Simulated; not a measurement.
# Charge state −1 of V_Ga-H in GaN (P6_3mc), part 2 of 2

Aim: the structure, spin and electronic states of V_Ga-H in GaN (P6_3mc) with charge −1. The model is a cell of 72 host atoms with 1 Ga taken out and 1 H put in.

Plane-wave PAW DFT, r2SCAN and HSE06; relaxation and single points of a defect supercell at fixed charge in a uniform background.

So far. Step 2 (Geometry, r2SCAN): Neighbours of the added atoms: H72: N42 1.03, Ga41 2.44, Ga40 2.48 Å.

## (3) Single point on the relaxed structure

Level of this step: plane-wave PAW DFT, r2SCAN; single point of a supercell at fixed charge in a uniform background; PAW set soft_1.

Defect states can disperse in a cell of this size, so the energy is taken again at a 2×2×2 shifted mesh, on the relaxed structure. This run also reports how far each state near the gap is spread, and the spin density at the nuclei.

The sampling is now a 2×2×2 shifted mesh.

Contents of qm1_M1.semi/input.yaml:

```yaml
crystal:
  checkpoint: "../qm1_M1.relax.run"
  host: checkpoint
total_charge: -1
basis:
  ecutwfc: 500
  xc_grid: 2
hamiltonian:
  xc: r2scan
  pseudopotentials: { kind: paw, paw: { folder: soft_1 } }
kpoints:
  mp_grid: { grid: [2, 2, 2], shift: [0.5, 0.5, 0.5] }
magnetization:
  spin_polarized: true
  initial_magnetization: 1
  spin_locking: { lock_magnetization: hard }
scf:
  occupations: { method: fixed }
  max_iter: 100
output:
  forces: true
  charged_corrections:
    epsilon: [5.83, 5.83, 6.02]
    static_epsilon: [10.1, 10.1, 11.19]
    defect_position: [0.444444, 0.555556, 0.499553]
  eigenvalues: true
  eigenstates: { localisation: true }
  efg: {}
checkpoint:
  read: "../qm1_M1.relax.run"
  write: "../qm1_M1.semi.run"
  compress: false
  write_wavefunctions: false
  write_every: 100000
```

Started as:

```console
dft run input.yaml --threads 32 --pin off --max-ram 84787MiB --backend cuda --events-out ev --progress --plain --runs-dir out --max-vram 78GiB
```

Numbers of over 12 decimals in the logs are rounded to 6 here.

The log of the run:

```text
[...]
crystal.checkpoint: the structure is that of <dir>, a `relax` run, at its step 10: its result, under r2scan at a charge of -1 e; 72 atoms read, 0 with a starting moment; crystal.structure_sha256 for this input is
[...]
device memory: the entry about to start is reckoned to put 25.0 GiB on a device that reports 172.3 GiB free (of which the cap on the GPU budget leaves the run 78.0 GiB)
GPU FFT provider: cuFFT
GPU libraries: cuBLAS 13.8.1, cuFFT 12.4.0, cuSOLVER 12.3.2
GPU matrix products: emulated (plane waves: as basis.precision tells), large ones in fixed point in workspaces of 1.00 GiB
Crystal: 72 atoms, lattice volume = 818.845 Å³
Basis set: ecut = 500 eV, 20899 PW (Γ), exchange–correlation on 144×144×160 points (8 copies of the dense FFT grid, shifted against one another)
Bands: 391, of which v1, the nominal top of the filled ones, is band 319 counted from 1 (318 counted from 0)
Symmetry: 1 space group operations
[...]
k-points: 4 of 8 (time reversal used)
[...]
Stability of the state it starts from, as read at its close in the collinear treatment: not read, because the mixer in use, unlike msr1, does not test its closes by its own steps (another_mixer); its run was given moments
[...]
GPU buffer pool allocated for 414720 grid points (all kernels)
GPU transforms: local potential: pruned to the plane-wave sphere, on 72×72×75; band sums: pruned to the plane-wave sphere, on 72×72×80
[...]
SCF iter  13: F=-146560.935311 eV  HF=-146560.935311 eV  |Δ(HF+E_count)|=   1.68e-8  Δρ=9.09e-7 (↑8.36e-7 ↓9.09e-7)  dr2=1.18e-8  dr2_τ=1.71e-10  dr2_m=5.40e-10  M=1.000 μB ∫|m|=1.208 μB  Hψ=14170
SCF 1 converged in 13 iterations: F = -146560.935311 eV  dr2 = 1.18e-8
[...]
this state was not tested for a lower state beside it, because the mixer in use, unlike msr1, does not test its closes by its own steps (another_mixer; see scf.mixing.algorithm and scf.lower_state_search)
SCF converged after 13 iterations
Magnetization: 1.0000 μB (319.0000 up, 318.0000 down)
Absolute magnetization: 1.2092 μB (∫|ρ↑−ρ↓|, with the PAW one-centre terms)
[...]
Per-site moments (μB) at R_I (Å): [(-3.6059799871663704e-5, 0.800467), (0.000298642, 0.773546), (0.00118989, 0.800129), [... 6 left out ...]
Free energy (F): -146560.935311 eV
[...]
Internal energy: -146560.935311 eV  (E = F + TS)
E sigma→0 (E₀):  -146560.935311 eV
Fermi energy:    9.699573 (↑ 9.459625, ↓ 9.699573) eV
[...]
--- Forces (eV/Å), atoms counted from 1 ---
  atom   1  Ga     0.00576454     0.00517021     0.00192939
  atom   2  Ga     0.03248131    -0.05768270     0.02964812
  [... 4 atoms left out ...]
  [... 66 more lines of this table ...]
  max |Σ_I F_I| component: 7.66e-3 eV/Å
--- PAW observables at the nuclei: V_zz in 10²¹ V/m², potentials from the cell's mean, atoms counted from 1 ---
  [... 2 lines on atoms farther from the defect left out ...]
  atom   2  Ga V_zz =    -5.747030   η = 0.1340   by run symmetry: allowed
            electrostatic potential = -4135.125786 V   contact ρ = 191345.331525 e/Å³   contact ρ_s (e/Å³): all electrons -0.266195, valence -0.261560
  [...]
F Makov-Payne    = n/a  (the rows are of the electrons' constant alone; dft place-levels tells what screens the charge)
[...]
--- Band table (eV; the first three rows and the last of 8) ---
[...]
```

The job ended after 9.1 s (1 × NVIDIA GB200 with 32 threads of Arm Neoverse V2, shared host; peak memory 2.4 GiB).

Under r2SCAN at a 2×2×2 shifted mesh the largest force component on this structure is 0.10 eV/Å.

States next to the filling edge at the first k-point, on the run's own zero (eigenstates.tsv). The participation number counts the atoms that a state is spread over, of 72; bands count from 0.

| spin | band | energy (eV) | occupation | participation | largest share on | share |
| --- | --- | --- | --- | --- | --- | --- |
| down | 312 | 8.566 | 1.00 | 45.4 | N32 | 0.04 |
| down | 313 | 8.597 | 1.00 | 37.0 | N11 | 0.06 |
| down | 314 | 8.744 | 1.00 | 41.4 | N11 | 0.06 |
| down | 315 | 8.833 | 1.00 | 41.9 | N39 | 0.05 |
| down | 316 | 9.107 | 1.00 | 9.4 | N11 | 0.25 |
| down | 317 | 9.677 | 1.00 | 4.9 | N39 | 0.38 |
| down | 318 | 10.080 | 0.00 | 3.8 | N34 | 0.48 |
| down | 319 | 13.083 | 0.00 | 68.1 | N24 | 0.02 |
| down | 320 | 13.835 | 0.00 | 60.5 | N62 | 0.03 |
| down | 321 | 13.928 | 0.00 | 60.4 | N35 | 0.03 |
| down | 322 | 14.126 | 0.00 | 63.6 | Ga25 | 0.02 |
| up | 313 | 8.543 | 1.00 | 43.4 | N32 | 0.04 |
| up | 314 | 8.583 | 1.00 | 40.0 | N39 | 0.06 |
| up | 315 | 8.720 | 1.00 | 39.6 | N11 | 0.07 |
| up | 316 | 8.828 | 1.00 | 38.8 | N11 | 0.07 |
| up | 317 | 9.032 | 1.00 | 7.4 | N11 | 0.34 |
| up | 318 | 9.444 | 1.00 | 3.6 | N39 | 0.51 |
| up | 319 | 13.064 | 0.00 | 68.2 | N24 | 0.02 |
| up | 320 | 13.813 | 0.00 | 60.1 | N62 | 0.02 |
| up | 321 | 13.902 | 0.00 | 60.0 | N35 | 0.03 |
| up | 322 | 14.123 | 0.00 | 63.5 | Ga25 | 0.02 |
| up | 323 | 14.160 | 0.00 | 62.6 | Ga69 | 0.02 |

Under r2SCAN at the first k-point of a 2×2×2 shifted mesh, the highest filled state is spin down, spread over 5 of 72 atoms, and the lowest empty one, 0.40 eV above it, is spin down, spread over 4 of 72 atoms.

The largest moments in the atoms' spheres: N34 0.43, N11 0.16, N58 0.08, N39 0.05, N27 0.02, N35 0.01 μB.

Isotropic hyperfine couplings from the contact spin densities (Fermi contact term with core polarisation, no dipolar part), the largest:

| atom | isotope | distance from the centre (Å) | contact spin density (e/Å³) | A (MHz) |
| --- | --- | --- | --- | --- |
| Ga57 | 69Ga | 3.18 | -0.757 | -120.7 |
| Ga26 | 69Ga | 3.18 | -0.568 | -90.6 |
| Ga33 | 69Ga | 3.18 | -0.549 | -87.5 |
| Ga10 | 69Ga | 3.15 | -0.453 | -72.2 |
| Ga2 | 69Ga | 3.15 | -0.266 | -42.4 |
| Ga9 | 69Ga | 3.16 | -0.256 | -40.7 |
| N34 | 14N | 2.14 | 0.764 | 36.6 |
| Ga49 | 69Ga | 5.51 | -0.108 | -17.1 |
| N11 | 14N | 2.08 | 0.278 | 13.3 |
| Ga44 | 69Ga | 3.15 | -0.0785 | -12.5 |

## (4) Relaxation, HSE06

A change of functional changes the forces, most of all where a carrier localises, so the structure is relaxed again under HSE06.

The sampling is now one point at (¼, ¼, ¼).

Contents of qm1_M1.hrelax/input.yaml:

```yaml
crystal:
  checkpoint: "../qm1_M1.relax.run"
  host: checkpoint
total_charge: -1
basis:
  ecutwfc: 420
  xc_grid: 2
hamiltonian:
  xc: hse06
  pseudopotentials: { kind: paw, paw: { folder: soft_1 } }
kpoints:
  mp_grid: { grid: [1, 1, 1], shift: [0.25, 0.25, 0.25] }
magnetization:
  spin_polarized: true
  initial_magnetization: 1
  spin_locking: { lock_magnetization: hard }
scf:
  occupations: { method: fixed }
  max_iter: 100
output:
  forces: true
  charged_corrections:
    epsilon: [5.83, 5.83, 6.02]
    static_epsilon: [10.1, 10.1, 11.19]
    defect_position: [0.444444, 0.555556, 0.499553]
relax:
  f_tol: 0.03
  max_steps: 40
  escape_saddle: false
checkpoint:
  write: "../qm1_M1.hrelax.run"
  compress: false
  write_wavefunctions: true
  write_every: 100000
```

The log of the run:

```text
[...]
Warning: kpoints.mp_grid.shift: disabling space-group detection — at a shift other than 0 and half a step a hybrid functional's run that is held to the crystal's symmetry can end above its lowest state, and by default nothing tells of it, so the full k-mesh [...]
[...]
exact exchange: scf.exx.singularity resolves to wigner_seitz, which cuts the screened interaction at the faces of the exchange supercell's Wigner-Seitz cell, so that each pair interacts once, at the shortest of its separations (the periodic images that this [...]
[...]
davidson cushion auto → on  (no smearing: the cushion is to keep the highest requested band from converging to the state above it; pin scf.eigensolver.cushion to override)
[...]
Crystal: 72 atoms, lattice volume = 818.845 Å³
Basis set: ecut = 420 eV, 15995 PW (Γ), exchange–correlation on 128×128×144 points (8 copies of the dense FFT grid, shifted against one another)
[...]
Free energy (F): -146281.914241 eV
Frozen-core exchange: fock
[...]
Internal energy: -146281.914241 eV  (E = F + TS)
E sigma→0 (E₀):  -146281.914241 eV
Fermi energy:    9.124058 (↑ 8.998082, ↓ 9.124058) eV
[...]
--- Forces (eV/Å), atoms counted from 1 ---
  atom   1  Ga    -0.00007679     0.00222615     0.00113575
  atom   2  Ga    -0.00008139     0.00856896    -0.00344757
  [... 4 atoms left out ...]
  [... 66 more lines of this table ...]
  max |Σ_I F_I| component: 4.47e-4 eV/Å
[...]
--- Band table (eV) ---
[...]
guard bands above this table: 36 of the run's 391 bands. The solve was not asked for them (output.publish_guard_bands: true or output.eigenvalues: true publishes all)
--- Relaxed structure (4 steps of the walk, 4 accepted, 0 SCFs on fresh bases) ---
  F+E_penalty+E_count = -146281.91424112 eV   max|allowed force component| = 9.016e-3 eV/Å
  atoms:
    - { symbol: Ga, position: [0.221648, 0.111308, 0.249789], spin: 0.0 }
    - { symbol: Ga, position: [0.114207, 0.228912, 0.498801], spin: 0.0 }
    [... 4 atoms left out ...]
  [... 66 more lines of this table ...]
[key lines of the parts left out:]
Magnetization: 1.0000 μB (319.0000 up, 318.0000 down)
```

Wall time 43 s (1 × NVIDIA GB200 with 32 threads); peak memory 2.7 GiB.

Step by step:

| step | energy less that of the first step (eV) | largest force component (eV/Å) |
| --- | --- | --- |
| 1 | 0.0000 | 0.4494 |
| 2 | -0.0247 | 0.2664 |
| 3 | -0.0328 | 0.0720 |
| 4 | -0.0339 | 0.0090 |

The atoms that moved most (Å):

| atom | dx | dy | dz | length |
| --- | --- | --- | --- | --- |
| N34 | 0.032 | -0.023 | -0.017 | 0.043 |
| Ga33 | -0.003 | 0.001 | -0.036 | 0.036 |
| Ga26 | -0.005 | -0.028 | 0.010 | 0.031 |
| N11 | 0.027 | 0.011 | 0.006 | 0.030 |
| Ga57 | 0.024 | 0.011 | 0.010 | 0.029 |
| H72 | -0.027 | 0.005 | 0.001 | 0.028 |
| Ga10 | 0.011 | -0.011 | -0.009 | 0.018 |
| Ga2 | -0.003 | 0.013 | -0.004 | 0.014 |

The largest force component ends at 0.0090 eV/Å, within the tolerance of 0.03 eV/Å. The energy fell by 0.03 eV.

The atoms nearest to the centre after the run:

| atom | distance (Å) |
| --- | --- |
| H72 | 0.970 |
| N42 | 1.995 |
| N39 | 2.043 |
| N11 | 2.048 |
| N34 | 2.181 |
| Ga13 | 3.104 |
| Ga10 | 3.134 |
| Ga2 | 3.137 |
| Ga36 | 3.140 |
| Ga9 | 3.151 |
| Ga44 | 3.151 |
| Ga65 | 3.183 |
| Ga40 | 3.185 |
| Ga41 | 3.190 |

Neighbours of the added atoms: H72: N42 1.03, Ga41 2.42, Ga40 2.48 Å.

## (5) Single point

This run also reports how far each state near the gap is spread, and the spin density at the nuclei.

Contents of qm1_M1.hyb/input.yaml:

```yaml
crystal:
  checkpoint: "../qm1_M1.hrelax.run"
  host: checkpoint
total_charge: -1
basis:
  ecutwfc: 420
  xc_grid: 2
hamiltonian:
  xc: hse06
  pseudopotentials: { kind: paw, paw: { folder: soft_1 } }
kpoints:
  mp_grid: { grid: [1, 1, 1], shift: [0.25, 0.25, 0.25] }
magnetization:
  spin_polarized: true
  initial_magnetization: 1
  spin_locking: { lock_magnetization: hard }
scf:
  occupations: { method: fixed }
  max_iter: 100
output:
  forces: true
  charged_corrections:
    epsilon: [5.83, 5.83, 6.02]
    static_epsilon: [10.1, 10.1, 11.19]
    defect_position: [0.444444, 0.555556, 0.499553]
  eigenvalues: true
  eigenstates: { localisation: true }
  efg: {}
checkpoint:
  read: "../qm1_M1.hrelax.run"
  write: "../qm1_M1.hyb.run"
  compress: false
  write_wavefunctions: false
  write_every: 100000
```

The log of the run:

```text
[...]
Warning: checkpoint.read: spin seed differs: saved <digest>, current <digest>; [...]
[...]
Crystal: 72 atoms, lattice volume = 818.845 Å³
Basis set: ecut = 420 eV, 15995 PW (Γ), exchange–correlation on 128×128×144 points (8 copies of the dense FFT grid, shifted against one another)
Bands: 391, of which v1, the nominal top of the filled ones, is band 319 counted from 1 (318 counted from 0)
Symmetry: 1 space group operations
k-points: 1
[...]
SCF 1 converged in 2 iterations: F = -146281.914241 eV  dr2 = 3.07e-9
[...]
hybrid outer 1: dexx = +2.983e-9 eV, tail = 1.45e-8 eV
[...]
SCF 2 converged in 5 iterations: F = -146281.914241 eV  dr2 = 7.97e-11
  Residual-converged pass: ⟨swp⟩=3.0  Hψ=1588  notcnv=0  max |occ|·‖R‖ = 2.3e-7 eV (tolerance 2.7e-7 eV)  dr2=8.10e-11  dr2_m=2.24e-11  dr2_onsite=6.69e-12  max |Δocc| = 0.0e0
[...]
Magnetization: 1.0000 μB (319.0000 up, 318.0000 down)
Absolute magnetization: 1.1854 μB (∫|ρ↑−ρ↓|, with the PAW one-centre terms)
[...]
Per-site moments (μB) at R_I (Å): [(-3.609147843860074e-5, 0.799451), (-0.000109215, 0.770822), (0.000681574, 0.796706), [... 6 left out ...]
Free energy (F): -146281.914241 eV
Frozen-core exchange: fock
[...]
Internal energy: -146281.914241 eV  (E = F + TS)
E sigma→0 (E₀):  -146281.914241 eV
Fermi energy:    9.124023 (↑ 8.998012, ↓ 9.124023) eV
[...]
--- Forces (eV/Å), atoms counted from 1 ---
  atom   1  Ga    -0.00004142     0.00214946     0.00103938
  atom   2  Ga     0.00002825     0.00781943    -0.00332327
  [... 4 atoms left out ...]
  [... 66 more lines of this table ...]
  max |Σ_I F_I| component: 4.70e-5 eV/Å
[...]
atom   2  Ga V_zz =    -6.847980   η = 0.0321   by run symmetry: not_imposed
[...]
--- Band table (eV) ---
[...]
```

Elapsed: 18 s, on 1 × NVIDIA GB200 with 32 threads; peak memory 2.8 GiB.

Under HSE06 at one point at (¼, ¼, ¼), the highest filled state is spin down, spread over 5 of 72 atoms, and the lowest empty one, 1.44 eV above it, is spin down, spread over 2 of 72 atoms.

The largest moments in the atoms' spheres: N34 0.60, N58 0.06, N11 0.05, N27 0.03, N39 0.02, N59 0.01 μB.

Isotropic hyperfine couplings from the contact spin densities (Fermi contact term with core polarisation, no dipolar part), the largest:

| atom | isotope | distance from the centre (Å) | contact spin density (e/Å³) | A (MHz) |
| --- | --- | --- | --- | --- |
| Ga57 | 69Ga | 3.20 | -0.773 | -123.3 |
| Ga26 | 69Ga | 3.20 | -0.664 | -105.8 |
| Ga33 | 69Ga | 3.21 | -0.611 | -97.5 |
| N34 | 14N | 2.18 | 0.732 | 35.0 |
| Ga10 | 69Ga | 3.13 | -0.216 | -34.4 |

From the caveats of place-levels on the HSE06 run of this state at one point at (¼, ¼, ¼), each cut to its opening words:

- charge −1 (1 μB): how wide its charge is, is not read beside other atoms or cores, and a band state would take no correction
- charge −1 (1 μB): flagged: stability check not made

## (6) What came out

```
charge                                                                    : −1
total moment                                                              : 1.00 μB, locked in the input
energy gained in the first finished relaxation of this state as set up    : 2.32 eV, from the start as set up
largest displacement from the places given at the start (HSE06)           : 0.24 Å, counted against the far atoms
atoms nearest to the centre (HSE06)                                       : H 0.97, N 1.99, N 2.04, N 2.05, N 2.18, Ga 3.10, Ga 3.13, Ga 3.14, Ga 3.14, Ga 3.15, Ga 3.15 Å
correction by place-levels, image charge and alignment (HSE06)            : 0.50 eV
highest filled state at the first k-point (r2SCAN, 2×2×2 shifted mesh)    : spin down, spread over 5 of 72 atoms
lowest empty state at the first k-point (r2SCAN, 2×2×2 shifted mesh)      : 0.40 eV above it, spin down, spread over 4 of 72 atoms
largest moment in an atom's sphere (r2SCAN, 2×2×2 shifted mesh)           : 0.43 μB on N34, 2.1 Å from the centre
largest contact hyperfine coupling (r2SCAN, 2×2×2 shifted mesh)           : -121 MHz (69Ga, Ga57)
highest filled state at the first k-point (HSE06, one point at (¼, ¼, ¼)) : spin down, spread over 5 of 72 atoms
lowest empty state at the first k-point (HSE06, one point at (¼, ¼, ¼))   : 1.44 eV above it, spin down, spread over 2 of 72 atoms
largest moment in an atom's sphere (HSE06, one point at (¼, ¼, ¼))        : 0.60 μB on N34, 2.2 Å from the centre
largest contact hyperfine coupling (HSE06, one point at (¼, ¼, ¼))        : -123 MHz (69Ga, Ga57)
```

In words: At charge −1 the cell relaxes by 2.32 eV from its start (a figure that depends in part on that start) in its first finished relaxation; after the last one (HSE06) atoms stand up to 0.24 Å from the places given at the start; at the first k-point (r2SCAN, 2×2×2 shifted mesh) the highest filled state is spread over 5 of 72 atoms and the lowest empty one lies 0.40 eV above it. place-levels (HSE06) holds charge −1 at 1 μB, and puts (0/−1) at 1.26 eV and (−1/−2) at 1.81 eV above the valence top, with a gap of 3.20 eV. The energy fell by 2.322 eV from the randomly displaced start; against the sites as typed, N34 ends farthest off, by 0.19 Å. Under HSE06, from the first step to the last the energy fell by 0.034 eV, and the largest move was 0.043 Å (N34). Limits (HSE06 results): one k-point off the zone centre stands for the whole zone.

[Logs are printed without paths, hosts, clocks, repeated set-up lines and the standing remarks that a program may print on its own settings, such as how far it seeks lower states.]

[Hosts, paths, dates, database ids (printed as entryN), source tags and the programs' standing remarks are cut or masked in the printed files.]

[A defect's name tells the site on which it was built; relaxed atoms can leave that site.]

[For some hosts the program warned that the k-mesh of the response run may be too coarse for force constants and the static dielectric constant; such warnings are not shown here.]
